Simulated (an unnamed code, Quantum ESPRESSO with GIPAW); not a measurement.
# Working through the 19F shielding tensor of MgF2 (Sellaite)

A GIPAW calculation (PBE, plane-wave PAW, Quantum ESPRESSO with GIPAW in a patched development version; no macroscopic shape term) gives this shielding tensor, in ppm and Cartesian axes, for one F site of MgF2 (Sellaite) (atom 3; bound to Mg3; site symmetry m2m):

```
    355.67      -18.63        0.00
    -18.63      355.67        0.00
      0.00        0.00      353.46
```

The cell is the P4_2/mnm form of a database entry, static and at 0 K.

Reference lines, from the same functional and files: 19F: δ = (115.7 − σ) / 1.171, zero at CFCl3, fitted to 6 measured values, from BaF2, CdF2, KF, LiF, NaF and ZnF2, with a scatter of 6.5 ppm r.m.s. (this compound left out) (CaF2 fall off this line, as semilocal functionals put their cations' empty d or f shells too low, and are left out), on σ without the shape term. Kinds of site that fitted badly were split off after the misses were seen, so the scatter is that of the points kept.

**Task.** Find the isotropic shielding, the principal values, span and skew, and the reduced anisotropy and asymmetry, and turn them into shifts.

1. The isotropic value is a third of the trace: (355.67 + 355.67 + 353.46) / 3 = 354.9 ppm.

2. Line positions depend to first order on the symmetric part alone, (σ + σᵀ)/2, which here differs from the tensor by rounding at most. Less the isotropic value it is

```
      0.74      -18.63        0.00
    -18.63        0.74        0.00
      0.00        0.00       -1.47
```

3. For this traceless matrix D, let p = tr(D²)/6 = 116.2 and q = det(D)/2 = 255.3. With φ = arccos(q / p^(3/2)) / 3 = 26.08°, the eigenvalues are 2√p cos(φ + 120°·m): 19.4, -1.5 and -17.9. So σ11 = 337.0, σ22 = 353.5 and σ33 = 374.3 ppm.

4. Span Ω = σ33 − σ11 = 37.3 ppm. Skew κ = 3(σ_iso − σ22)/Ω = 0.12.

5. In the Haeberlen order, zz is the value farthest from σ_iso (374.3), yy the nearest (353.5). The reduced anisotropy is σ_zz − σ_iso = 19.4 ppm and η = (σ_yy − σ_xx)/(σ_zz − σ_iso) = 0.85.

6. On the shift scale δ = (115.7 − σ) / 1.171: δ_iso = -204.3 ppm, δ11 = -189.0, δ22 = -203.0, δ33 = -220.8 ppm. From the shielding alone, a static powder pattern of a rigid site has its edges at δ11 and δ33 and its peak at δ22; dipolar couplings among these abundant spins would blur it. The line's scatter, 6.5 ppm, is the least error to expect on δ_iso. The slope was fitted to isotropic values, so its use on principal values is an assumption.

Wall times in the study that this comes from, which may hold more runs than are used here (PBE, MgF2, 6 atoms, k-mesh 4×4×6, cutoff 65 Ry), all on 4 MPI ranks of Arm Neoverse V1, shared host:

| program | run | wall time |
| --- | --- | --- |
| Quantum ESPRESSO | SCF | 8.3 s |
| Quantum ESPRESSO's gipaw.x | NMR shieldings | 1.8 min |

Each time is that of one step. Some steps read the files of earlier runs, which need not all be listed here.

[Banner, clock, file and message-heading lines were taken out of the pw.x and gipaw.x logs.]

[Logs are printed without paths, hosts, clocks, repeated set-up lines and the standing remarks that a program may print on its own settings, such as how far it seeks lower states.]

[Hosts, paths, dates, database ids (printed as entryN), source tags and the programs' standing remarks are cut or masked in the printed files.]

[This study's Quantum ESPRESSO runs used a patched development version (8.0dev).]
